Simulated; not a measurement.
# Mg_Si (site 1) in CaMg3Si4O12 (C2), charge 0

Wanted: the geometry of Mg_Si (site 1) at charge 0 in CaMg3Si4O12 (C2), and the states that it brings. We take a cell of 80 host atoms with 1 Si taken out and 1 Mg put in.

Program: an electronic-structure code. Level of theory: plane-wave PAW DFT, PBEsol; relaxation and single points of a defect supercell. Results are calculated unless marked as measured.

### Step 1. Starting point

The cell holds 80 atoms: 4 Ca, 13 Mg, 15 Si and 48 O. Its edges and angles: a = 10.321 Å, b = 9.607 Å, c = 13.176 Å, α = 51.0°, β = 61.9°, γ = 82.7°. It derives from CaMg3Si4O12 (space group C2). Nearest the centre at fractional (0.603, 0.408, 0.302): Mg27 at 0.00 Å, O59 at 1.60 Å, O43 at 1.62 Å, O75 at 1.66 Å, O71 at 1.68 Å, Ca1 at 3.01 Å, Si23 at 3.08 Å, Si22 at 3.12 Å.

Screening for the image-charge correction: ε∞ = principal values (2.94, 2.96, 3.04), ε0 = principal values (7.02, 8.02, 8.51), from a response run on this crystal (DFPT, PBEsol) at that run's own cell.

The cell's shortest repeat is 9.6 Å.

### Step 2. Relaxation, PBEsol

Each atom starts 0.05 Å or so off its site in a random direction. Forces are taken at one point at (¼, ¼, ¼).

A first try with fixed occupations did not converge (100 cycles in all, 60 s). This run has a Fermi–Dirac width of 0.01 eV.

Contents of q0.relax_smeared/input.yaml:

```yaml
crystal:
  lattice:
    - [-1.56522574, 8.88673613, 5.01060885]
    - [8.16220748, 0.0, 5.06687067]
    - [9.72743322, 8.88673613, 0.05626182]
  atoms:
    - { symbol: Ca, position: [0.40057932, 0.09942068, 0.40057932] }
    - { symbol: Ca, position: [0.40057932, 0.09942068, 0.90057932] }
    - { symbol: Ca, position: [0.90057932, 0.59942068, 0.40057932] }
    - { symbol: Ca, position: [0.90057932, 0.59942068, 0.90057932] }
    - { symbol: Mg, position: [0.20434025, 0.29565975, 0.20434025] }
    - { symbol: Mg, position: [0.20434025, 0.29565975, 0.70434025] }
    - { symbol: Mg, position: [0.70434025, 0.79565975, 0.20434025] }
    - { symbol: Mg, position: [0.70434025, 0.79565975, 0.70434025] }
    - { symbol: Mg, position: [0.04814516, 0.95185484, 0.04814516] }
    - { symbol: Mg, position: [0.04814516, 0.95185484, 0.54814516] }
    - { symbol: Mg, position: [0.54814516, 0.45185484, 0.04814516] }
    - { symbol: Mg, position: [0.54814516, 0.45185484, 0.54814516] }
    - { symbol: Mg, position: [0.37229638, 0.62770362, 0.37229638] }
    - { symbol: Mg, position: [0.37229638, 0.62770362, 0.87229638] }
    - { symbol: Mg, position: [0.87229638, 0.12770362, 0.37229638] }
    - { symbol: Mg, position: [0.87229638, 0.12770362, 0.87229638] }
    - { symbol: Si, position: [0.14703778, 0.34875196, 0.44414835] }
    - { symbol: Si, position: [0.14703778, 0.34875196, 0.94414835] }
    - { symbol: Si, position: [0.64703778, 0.84875196, 0.44414835] }
    - { symbol: Si, position: [0.64703778, 0.84875196, 0.94414835] }
    - { symbol: Si, position: [0.44414835, 0.06006191, 0.14703778] }
    - { symbol: Si, position: [0.44414835, 0.06006191, 0.64703778] }
    - { symbol: Si, position: [0.94414835, 0.56006191, 0.14703778] }
    - { symbol: Si, position: [0.94414835, 0.56006191, 0.64703778] }
    - { symbol: Si, position: [0.10340743, 0.90791398, 0.30247224] }
    - { symbol: Si, position: [0.10340743, 0.90791398, 0.80247224] }
    - { symbol: Si, position: [0.60340743, 0.40791398, 0.30247224] }
    - { symbol: Si, position: [0.60340743, 0.40791398, 0.80247224] }
    - { symbol: Si, position: [0.30247224, 0.68620635, 0.10340743] }
    - { symbol: Si, position: [0.30247224, 0.68620635, 0.60340743] }
    - { symbol: Si, position: [0.80247224, 0.18620635, 0.10340743] }
    - { symbol: Si, position: [0.80247224, 0.18620635, 0.60340743] }
    - { symbol: O, position: [0.18391684, 0.2127018, 0.4063647] }
    - { symbol: O, position: [0.18391684, 0.2127018, 0.9063647] }
    - { symbol: O, position: [0.68391684, 0.7127018, 0.4063647] }
    - { symbol: O, position: [0.68391684, 0.7127018, 0.9063647] }
    - { symbol: O, position: [0.4063647, 0.19701666, 0.18391684] }
    - { symbol: O, position: [0.4063647, 0.19701666, 0.68391684] }
    - { symbol: O, position: [0.9063647, 0.69701666, 0.18391684] }
    - { symbol: O, position: [0.9063647, 0.69701666, 0.68391684] }
    - { symbol: O, position: [0.06554872, 0.04019463, 0.3446763] }
    - { symbol: O, position: [0.06554872, 0.04019463, 0.8446763] }
    - { symbol: O, position: [0.56554872, 0.54019463, 0.3446763] }
    - { symbol: O, position: [0.56554872, 0.54019463, 0.8446763] }
    - { symbol: O, position: [0.3446763, 0.54958035, 0.06554872] }
    - { symbol: O, position: [0.3446763, 0.54958035, 0.56554872] }
    - { symbol: O, position: [0.8446763, 0.04958035, 0.06554872] }
    - { symbol: O, position: [0.8446763, 0.04958035, 0.56554872] }
    - { symbol: O, position: [0.23958827, 0.37304052, 0.00408905] }
    - { symbol: O, position: [0.23958827, 0.37304052, 0.50408905] }
    - { symbol: O, position: [0.73958827, 0.87304052, 0.00408905] }
    - { symbol: O, position: [0.73958827, 0.87304052, 0.50408905] }
    - { symbol: O, position: [0.00408905, 0.38328216, 0.23958827] }
    - { symbol: O, position: [0.00408905, 0.38328216, 0.73958827] }
    - { symbol: O, position: [0.50408905, 0.88328216, 0.23958827] }
    - { symbol: O, position: [0.50408905, 0.88328216, 0.73958827] }
    - { symbol: O, position: [0.01344268, 0.90595329, 0.23249688] }
    - { symbol: O, position: [0.01344268, 0.90595329, 0.73249688] }
    - { symbol: O, position: [0.51344268, 0.40595329, 0.23249688] }
    - { symbol: O, position: [0.51344268, 0.40595329, 0.73249688] }
    - { symbol: O, position: [0.23249688, 0.84810715, 0.01344268] }
    - { symbol: O, position: [0.23249688, 0.84810715, 0.51344268] }
    - { symbol: O, position: [0.73249688, 0.34810715, 0.01344268] }
    - { symbol: O, position: [0.73249688, 0.34810715, 0.51344268] }
    - { symbol: O, position: [0.45978569, 0.79368823, 0.05974129] }
    - { symbol: O, position: [0.45978569, 0.79368823, 0.55974129] }
    - { symbol: O, position: [0.95978569, 0.29368823, 0.05974129] }
    - { symbol: O, position: [0.95978569, 0.29368823, 0.55974129] }
    - { symbol: O, position: [0.05974129, 0.68678478, 0.45978569] }
    - { symbol: O, position: [0.05974129, 0.68678478, 0.95978569] }
    - { symbol: O, position: [0.55974129, 0.18678478, 0.45978569] }
    - { symbol: O, position: [0.55974129, 0.18678478, 0.95978569] }
    - { symbol: O, position: [0.28693546, 0.96796815, 0.1809872] }
    - { symbol: O, position: [0.28693546, 0.96796815, 0.6809872] }
    - { symbol: O, position: [0.78693546, 0.46796815, 0.1809872] }
    - { symbol: O, position: [0.78693546, 0.46796815, 0.6809872] }
    - { symbol: O, position: [0.1809872, 0.56410919, 0.28693546] }
    - { symbol: O, position: [0.1809872, 0.56410919, 0.78693546] }
    - { symbol: O, position: [0.6809872, 0.06410919, 0.28693546] }
    - { symbol: O, position: [0.6809872, 0.06410919, 0.78693546] }
  supercell: [1, 1, 1]
  defects: [{ substitution: { at: 26, symbol: Mg } }]
basis:
  ecutwfc: 420
  xc_grid: 2
hamiltonian:
  xc: pbesol
kpoints:
  mp_grid: { grid: [1, 1, 1], shift: [0.25, 0.25, 0.25] }
scf:
  occupations: { method: fermi_dirac, width: 0.01 }
  max_iter: 100
output:
  forces: true
  charged_corrections:
    epsilon: [[2.95, 0.0, 0.03], [0.0, 2.96, 0.0], [0.03, 0.0, 3.03]]
    static_epsilon: [[8.32, 0.0, -0.49], [0.0, 8.02, 0.0], [-0.49, 0.0, 7.21]]
relax:
  f_tol: 0.02
  max_steps: 80
  random_displacement: { amplitude: 0.05, seed: 2410 }
checkpoint:
  write: "../q0.relax_smeared.run"
  compress: false
  write_wavefunctions: true
  write_every: 100000
```

On the command line:

```
$ dft run input.yaml --threads 4 --pin off --max-ram 7536MiB --backend cpu --events-out ev --progress --plain --runs-dir out
```

Numbers of over 12 decimals in the logs are rounded to 6 here.

Output:

```text
[... repeated set-up lines and file paths are left out, and long positions are rounded to six places ...]
Engine: dft, aarch64-unknown-linux-gnu
Pseudopotentials: kind: paw
Pseudopotential: Ca, paw, valence charge 10, recommended cutoff 420 eV (normal), Ca.paw
Pseudopotential: Mg, paw, valence charge 10, recommended cutoff 420 eV (normal), Mg.paw
Pseudopotential: Si, paw, valence charge 4, recommended cutoff 420 eV (normal), Si.paw
Pseudopotential: O, paw, valence charge 6, recommended cutoff 420 eV (normal), O.paw
Functional definition: PBEsol
  exchange = pbesol_x
  correlation = pbesol_c
Crystal: 80 atoms, lattice volume = 867.851 Å³
Basis set: ecut = 420 eV, 16945 PW (Γ), exchange–correlation on 144×144×180 points (8 copies of the dense FFT grid, shifted against one another)
Bands: 339, of which v1, the nominal top of the filled ones, is band 259 counted from 1 (258 counted from 0)
Symmetry: 1 space group operations
k-points: 1
Non-local potential: Ca, projectors of the file, l = 0: 3, l = 1: 2, l = 2: 2
Non-local potential: Mg, projectors of the file, l = 0: 3, l = 1: 2, l = 2: 1
Non-local potential: Si, projectors of the file, l = 0: 2, l = 1: 2, l = 2: 2
Non-local potential: O, projectors of the file, l = 0: 2, l = 1: 2, l = 2: 1
PAW form: soft (Blöchl's): semilocal exchange-correlation on the pseudo side does not see the compensation charge
PAW frozen core: Ca, regenerated for the run's functional, and the local potential with it (the file was generated under x = pbe(κ = 0.804, μ = 0.219515), c = pbe(β = 0.066725))
PAW frozen core: Mg, regenerated for the run's functional, and the local potential with it (the file was generated under x = pbe(κ = 0.804, μ = 0.219515), c = pbe(β = 0.066725))
PAW frozen core: Si, regenerated for the run's functional, and the local potential with it (the file was generated under x = pbe(κ = 0.804, μ = 0.219515), c = pbe(β = 0.066725))
PAW frozen core: O, regenerated for the run's functional, and the local potential with it (the file was generated under x = pbe(κ = 0.804, μ = 0.219515), c = pbe(β = 0.066725))
PAW one-centre angular grid: Ca, 110 points (default); XC on 64 Gauss nodes
PAW one-centre angular grid: Mg, 110 points (default); XC on 64 Gauss nodes
PAW one-centre angular grid: Si, 110 points (default); XC on 64 Gauss nodes
PAW one-centre angular grid: O, 110 points (default); XC on 64 Gauss nodes
Initial density: superposition of atomic densities (neutral atoms: chi_scale 0, normalization atom), corrected by the library's trained network
Initial wavefunctions: pseudopotential atomic-orbital guess
Functional: x = pbesol(κ = 0.804, μ = 0.123457), c = pbesol(β = 0.046)
SCF iter   1: F=—  HF=-68375.545956 eV  |F-HF|=—  |Δ(HF+E_count)|=         —  Δρ=3.61e-2  dr2=1.55e1  ethr=1.77e-3  ⟨swp⟩=7.0  Hψ=1604  notcnv=0  defer=57
preconditioner: auto → Resta (q_TF=auto, 2.503 Å⁻¹)  ε∞=3.5  [insulator: Δε(μ)=0.144 eV  Ē_g=15.918 eV  σ=0.010 eV  W_gap=1.00  n_scr=224 (ndim 8)  ℏωp=25.4 eV  f_vac=0.008  D(μ)=0.31/eV (n_scr^D=0)  ε∞_Penn≈3.5]
SCF iter   2: F=—  HF=-68374.593930 eV  |F-HF|=—  |Δ(HF+E_count)|=   9.52e-1  Δρ=2.79e-2  dr2=6.93e0  ethr=1.77e-3  ⟨swp⟩=2.0  Hψ=540  notcnv=0  defer=72
SCF iter   3: F=—  HF=-68373.982875 eV  |F-HF|=—  |Δ(HF+E_count)|=   6.11e-1  Δρ=1.54e-2  dr2=1.30e0  ethr=1.34e-3  ⟨swp⟩=1.0  Hψ=390  notcnv=0  defer=75
SCF iter   4: F=—  HF=-68373.981746 eV  |F-HF|=—  |Δ(HF+E_count)|=   1.13e-3  Δρ=2.74e-2  dr2=5.46e0  ethr=2.51e-4  ⟨swp⟩=2.0  Hψ=414  notcnv=0  defer=75  recentre
SCF iter   5: F=—  HF=-68373.991585 eV  |F-HF|=—  |Δ(HF+E_count)|=   9.84e-3  Δρ=2.31e-2  dr2=7.84e0  ethr=2.51e-4  ⟨swp⟩=2.0  Hψ=528  notcnv=0  defer=75
SCF iter   6: F=—  HF=-68373.845180 eV  |F-HF|=—  |Δ(HF+E_count)|=   1.46e-1  Δρ=1.44e-2  dr2=2.88e0  ethr=2.51e-4  ⟨swp⟩=1.0  Hψ=264  notcnv=0  defer=75
SCF iter   7: F=—  HF=-68373.775196 eV  |F-HF|=—  |Δ(HF+E_count)|=   7.00e-2  Δρ=9.04e-3  dr2=6.38e-1  ethr=2.51e-4  ⟨swp⟩=1.0  Hψ=264  notcnv=0  defer=75
SCF iter   8: F=—  HF=-68373.767120 eV  |F-HF|=—  |Δ(HF+E_count)|=   8.08e-3  Δρ=1.25e-2  dr2=1.11e0  ethr=1.23e-4  ⟨swp⟩=1.0  Hψ=264  notcnv=0  defer=75
SCF iter   9: F=—  HF=-68373.759475 eV  |F-HF|=—  |Δ(HF+E_count)|=   7.65e-3  Δρ=7.55e-3  dr2=4.29e-1  ethr=1.23e-4  ⟨swp⟩=1.0  Hψ=264  notcnv=0  defer=75
SCF iter  10: F=—  HF=-68373.753972 eV  |F-HF|=—  |Δ(HF+E_count)|=   5.50e-3  Δρ=6.60e-3  dr2=3.39e-1  ethr=8.27e-5  ⟨swp⟩=1.0  Hψ=264  notcnv=0  defer=75
SCF iter  11: F=—  HF=-68373.744872 eV  |F-HF|=—  |Δ(HF+E_count)|=   9.10e-3  Δρ=1.90e-3  dr2=3.46e-2  ethr=6.54e-5  ⟨swp⟩=1.0  Hψ=264  notcnv=0  defer=75
SCF iter  12: F=—  HF=-68373.744774 eV  |F-HF|=—  |Δ(HF+E_count)|=   9.88e-5  Δρ=2.23e-3  dr2=4.18e-2  ethr=6.68e-6  ⟨swp⟩=1.0  Hψ=264  notcnv=0  defer=75
SCF iter  13: F=—  HF=-68373.744287 eV  |F-HF|=—  |Δ(HF+E_count)|=   4.87e-4  Δρ=9.76e-4  dr2=7.75e-3  ethr=6.68e-6  ⟨swp⟩=1.0  Hψ=264  notcnv=0  defer=75
SCF iter  14: F=—  HF=-68373.744298 eV  |F-HF|=—  |Δ(HF+E_count)|=   1.09e-5  Δρ=2.66e-4  dr2=5.08e-4  ethr=1.50e-6  ⟨swp⟩=1.0  Hψ=339  notcnv=0  defer=75
SCF iter  15: F=—  HF=-68373.744284 eV  |F-HF|=—  |Δ(HF+E_count)|=   1.34e-5  Δρ=2.15e-4  dr2=4.23e-4  ethr=9.80e-8  ⟨swp⟩=1.0  Hψ=264  notcnv=0  defer=75
SCF iter  16: F=—  HF=-68373.744275 eV  |F-HF|=—  |Δ(HF+E_count)|=   9.03e-6  Δρ=1.27e-4  dr2=1.60e-4  ethr=8.16e-8  ⟨swp⟩=1.0  Hψ=264  notcnv=0  defer=75
SCF iter  17: F=—  HF=-68373.744268 eV  |F-HF|=—  |Δ(HF+E_count)|=   7.21e-6  Δρ=5.19e-5  dr2=2.39e-5  ethr=3.08e-8  ⟨swp⟩=1.0  Hψ=264  notcnv=0  defer=75
SCF iter  18: F=-68373.744262 eV  HF=-68373.744267 eV  |F-HF|=4.62e-6  |Δ(HF+E_count)|=   1.32e-6  Δρ=1.82e-5  dr2=4.98e-6  ethr=1.93e-9  ⟨swp⟩=2.0  Hψ=812  notcnv=0
SCF 1 converged in 18 iterations: F = -68373.744262 eV  dr2 = 4.98e-6
  greatest PAW one-centre occupation: 1.002 electrons in one spin orbital (limit 2), on the Mg atom at site 26 (counted from 0), in its partial waves of l = 1
relax step   1: F+E_penalty+E_count = -68373.74426211 eV  Δ(F+E_penalty+E_count) = +0.000e0 eV  max|allowed force component| = 9.210e0 eV/Å  Δτ_max = 0.0000 Å  (18 SCF iters, dr2 threshold 1.00e-5 eV, accepted)
[... the SCF cycles and remarks between the steps are left out from here to the last step ...]
relax step   2: F+E_penalty+E_count = -68376.55226445 eV  Δ(F+E_penalty+E_count) = -2.808e0 eV  max|allowed force component| = 4.970e0 eV/Å  Δτ_max = 0.1087 Å  (12 SCF iters, dr2 threshold 1.00e-4 eV, accepted)
relax step   3: F+E_penalty+E_count = -68378.35476528 eV  Δ(F+E_penalty+E_count) = -1.803e0 eV  max|allowed force component| = 1.067e0 eV/Å  Δτ_max = 0.1487 Å  (13 SCF iters, dr2 threshold 1.00e-4 eV, accepted)
relax step   4: F+E_penalty+E_count = -68378.58016627 eV  Δ(F+E_penalty+E_count) = -2.254e-1 eV  max|allowed force component| = 3.355e-1 eV/Å  Δτ_max = 0.2000 Å  (13 SCF iters, dr2 threshold 7.11e-5 eV, accepted)
relax step   5: F+E_penalty+E_count = -68378.62783044 eV  Δ(F+E_penalty+E_count) = -4.766e-2 eV  max|allowed force component| = 2.040e-1 eV/Å  Δτ_max = 0.0447 Å  (12 SCF iters, dr2 threshold 7.03e-6 eV, accepted)
relax step   6: F+E_penalty+E_count = -68378.65084093 eV  Δ(F+E_penalty+E_count) = -2.301e-2 eV  max|allowed force component| = 2.329e-1 eV/Å  Δτ_max = 0.2000 Å  (14 SCF iters, dr2 threshold 4.11e-6 eV, accepted)
relax step   7: F+E_penalty+E_count = -68378.67978148 eV  Δ(F+E_penalty+E_count) = -2.894e-2 eV  max|allowed force component| = 1.001e-1 eV/Å  Δτ_max = 0.0578 Å  (12 SCF iters, dr2 threshold 2.01e-5 eV, accepted)
relax step   8: F+E_penalty+E_count = -68378.66267930 eV  Δ(F+E_penalty+E_count) = +1.710e-2 eV  max|allowed force component| = 2.410e-1 eV/Å  Δτ_max = 0.1956 Å  (16 SCF iters, dr2 threshold 1.85e-6 eV, rejected (line search))
relax step   9: F+E_penalty+E_count = -68378.69642533 eV  Δ(F+E_penalty+E_count) = -1.664e-2 eV  max|allowed force component| = 4.419e-2 eV/Å  Δτ_max = 0.0947 Å  (15 SCF iters, accepted)
relax step  10: F+E_penalty+E_count = -68378.69750697 eV  Δ(F+E_penalty+E_count) = -1.082e-3 eV  max|allowed force component| = 9.369e-2 eV/Å  Δτ_max = 0.0556 Å  (15 SCF iters, accepted)
relax step  11: F+E_penalty+E_count = -68378.69906835 eV  Δ(F+E_penalty+E_count) = -1.561e-3 eV  max|allowed force component| = 3.363e-2 eV/Å  Δτ_max = 0.0126 Å  (13 SCF iters, dr2 threshold 1.71e-6 eV, accepted)
SCF iter   1: F=—  HF=-68378.700502 eV  |F-HF|=—  |Δ(HF+E_count)|=         —  Δρ=2.84e-3  dr2=9.76e-2  ethr=3.67e-4  ⟨swp⟩=4.0  Hψ=681  notcnv=0
SCF iter   2: F=—  HF=-68378.702431 eV  |F-HF|=—  |Δ(HF+E_count)|=   1.93e-3  Δρ=4.22e-3  dr2=9.44e-2  ethr=1.88e-5  ⟨swp⟩=1.0  Hψ=390  notcnv=0  defer=74
SCF iter   3: F=—  HF=-68378.701330 eV  |F-HF|=—  |Δ(HF+E_count)|=   1.10e-3  Δρ=3.42e-3  dr2=1.42e-1  ethr=1.82e-5  ⟨swp⟩=1.0  Hψ=265  notcnv=0  defer=74
SCF iter   4: F=—  HF=-68378.699775 eV  |F-HF|=—  |Δ(HF+E_count)|=   1.56e-3  Δρ=5.86e-4  dr2=2.71e-3  ethr=1.82e-5  ⟨swp⟩=1.0  Hψ=265  notcnv=0  defer=74
SCF iter   5: F=—  HF=-68378.699520 eV  |F-HF|=—  |Δ(HF+E_count)|=   2.55e-4  Δρ=7.02e-4  dr2=2.52e-3  ethr=5.23e-7  ⟨swp⟩=2.0  Hψ=364  notcnv=0  defer=74
SCF iter   6: F=—  HF=-68378.699470 eV  |F-HF|=—  |Δ(HF+E_count)|=   4.96e-5  Δρ=4.22e-4  dr2=1.14e-3  ethr=4.86e-7  ⟨swp⟩=1.0  Hψ=265  notcnv=0  defer=74
SCF iter   7: F=—  HF=-68378.699426 eV  |F-HF|=—  |Δ(HF+E_count)|=   4.44e-5  Δρ=1.02e-4  dr2=6.36e-5  ethr=2.20e-7  ⟨swp⟩=1.0  Hψ=265  notcnv=0  defer=74
SCF iter   8: F=—  HF=-68378.699546 eV  |F-HF|=—  |Δ(HF+E_count)|=   1.21e-4  Δρ=7.52e-5  dr2=7.27e-5  ethr=1.23e-8  ⟨swp⟩=1.0  Hψ=265  notcnv=0  defer=74
SCF iter   9: F=—  HF=-68378.699546 eV  |F-HF|=—  |Δ(HF+E_count)|=   8.22e-7  Δρ=2.28e-5  dr2=7.28e-6  ethr=1.23e-8  ⟨swp⟩=1.0  Hψ=265  notcnv=0  defer=74
SCF iter  10: F=—  HF=-68378.699545 eV  |F-HF|=—  |Δ(HF+E_count)|=   1.93e-7  Δρ=1.53e-5  dr2=3.39e-6  ethr=1.41e-9  ⟨swp⟩=1.0  Hψ=265  notcnv=0  defer=74
SCF iter  11: F=—  HF=-68378.699545 eV  |F-HF|=—  |Δ(HF+E_count)|=   5.40e-8  Δρ=8.24e-6  dr2=9.64e-7  ethr=6.55e-10  ⟨swp⟩=1.0  Hψ=265  notcnv=0  defer=74
SCF iter  12: F=—  HF=-68378.699545 eV  |F-HF|=—  |Δ(HF+E_count)|=   1.38e-8  Δρ=6.64e-6  dr2=3.54e-7  ethr=1.86e-10  ⟨swp⟩=1.0  Hψ=265  notcnv=0  defer=74
SCF iter  13: F=-68378.699545 eV  HF=-68378.699545 eV  |F-HF|=4.25e-8  |Δ(HF+E_count)|=   8.38e-9  Δρ=1.73e-6  dr2=4.57e-8  ethr=1.93e-11  ⟨swp⟩=2.0  Hψ=811  notcnv=0
SCF 12 converged in 13 iterations: F = -68378.699545 eV  dr2 = 4.57e-8
relax step  12: F+E_penalty+E_count = -68378.69954527 eV  Δ(F+E_penalty+E_count) = -4.769e-4 eV  max|allowed force component| = 9.400e-3 eV/Å  Δτ_max = 0.0139 Å  (13 SCF iters, accepted)
NSCF: frozen V_eff on 1 k-points
the band table was solved once a step of the walk had ended and its energy, with any forces and stress, was formed, with the checks that follow a solve (1373 applications of the Hamiltonian). They found nothing against the state; [...]
SCF converged after 13 iterations
Free energy (F): -68378.699545 eV
Harris-Foulkes:  -68378.699545 eV  (|F-HF|=4.25e-8)
Internal energy: -68378.675435 eV  (E = F + TS)
E sigma→0 (E₀):  -68378.687490 eV
Entropy (-TS):   -0.024111 eV (-0.301 meV/atom)
Fermi energy:    5.625833 eV
--- Per-component energies (eV) ---
  E_band       = -5113.020153
  E_kinetic    = 11320.256480
  E_local      = -41300.898765  (includes V_loc(G=0)·N_el)
  E_nonlocal   = 4188.828781
  E_hartree    = 14747.391807
  E_xc         = -5292.100468
  E_vxc        = -6433.255264  (∫ρ·V_xc dr)
  E_paw        = -21825.488581  (= ΣΔE_a)
  E_vpaw       = -2382.857434  (= ΣTr[D̂ρ^β])
  E_aug_tail   = 0.120829  (compensation charges beyond the density's cutoff)
  E_ewald      = -30220.193135
  E_core_change = 3.407616  (= ΣΔE_core)
  E_smearing   = -0.024111  (= −TS)
  E_closure    = 0.000000  (closes the sum)
  Σ components = -68378.699545   (vs F -68378.699545, Δ=0.00e0)
--- Forces (eV/Å), atoms counted from 1 ---
  atom   1  Ca    -0.00435012     0.00225704     0.00128765
  atom   2  Ca     0.00037418     0.00247387     0.00460971
  [... 4 atoms left out ...]
  atom   7  Mg     0.00258393    -0.00240463     0.00140438
  [... 5 atoms left out ...]
  atom  13  Mg    -0.00031652     0.00406750     0.00168643
  [... 8 atoms left out ...]
  atom  22  Si     0.00067907     0.00141788    -0.00305918
  atom  23  Si     0.00242061     0.00004292     0.00327704
  [... 3 atoms left out ...]
  atom  27  Mg     0.00101265    -0.00461076     0.00205282
  [... 15 atoms left out ...]
  atom  43  O      0.00025083    -0.00436643    -0.00112826
  [... 15 atoms left out ...]
  atom  59  O      0.00160169    -0.00448492     0.00110269
  [... 11 atoms left out ...]
  atom  71  O     -0.00249904     0.00144927     0.00233036
  [... 3 atoms left out ...]
  atom  75  O      0.00031735    -0.00027590    -0.00084942
  [... 5 atoms left out ...]
  max |Σ_I F_I| component: 3.43e-5 eV/Å
--- Band table (eV) ---
  k-point 0: bands = ["-67.0236", "-66.9470", "-66.8012", "-66.6101", [... 331 left out ...] "16.8571", "16.9481", "16.9640", "17.0186"]
--- Relaxed structure (12 steps of the walk, 11 accepted, 0 SCFs on fresh bases) ---
  F+E_penalty+E_count = -68378.69954527 eV   max|allowed force component| = 9.400e-3 eV/Å
  atoms:
    - { symbol: Ca, position: [0.400306, 0.099870, 0.401021] }
    - { symbol: Ca, position: [0.406506, 0.102015, 0.891218] }
    [... 4 atoms left out ...]
    - { symbol: Mg, position: [0.707197, 0.802982, 0.198258] }
    [... 5 atoms left out ...]
    - { symbol: Mg, position: [0.379377, 0.638166, 0.365159] }
    [... 8 atoms left out ...]
    - { symbol: Si, position: [0.460130, 0.059341, 0.639231] }
    - { symbol: Si, position: [0.965501, 0.575910, 0.125732] }
    [... 3 atoms left out ...]
    - { symbol: Mg, position: [0.629023, 0.410254, 0.296127] }
    [... 15 atoms left out ...]
    - { symbol: O, position: [0.566690, 0.561625, 0.344483] }
    [... 15 atoms left out ...]
    - { symbol: O, position: [0.506371, 0.401065, 0.227865] }
    [... 11 atoms left out ...]
    - { symbol: O, position: [0.596276, 0.155709, 0.467150] }
    [... 3 atoms left out ...]
    - { symbol: O, position: [0.828043, 0.514092, 0.124345] }
    [... 5 atoms left out ...]
```

It took 3 min on 4 threads of Arm Neoverse V2, shared host; peak memory 2 GiB; 11 min of CPU time.

(Continued in part 2 of 2.)

[Logs are printed without paths, hosts, clocks, repeated set-up lines and the standing remarks that a program may print on its own settings, such as how far it seeks lower states.]

[Hosts, paths, dates, database ids (printed as entryN), source tags and the programs' standing remarks are cut or masked in the printed files.]

[A defect's name tells the site on which it was built; relaxed atoms can leave that site.]

[For some hosts the program warned that the k-mesh of the response run may be too coarse for force constants and the static dielectric constant; such warnings are not shown here.]
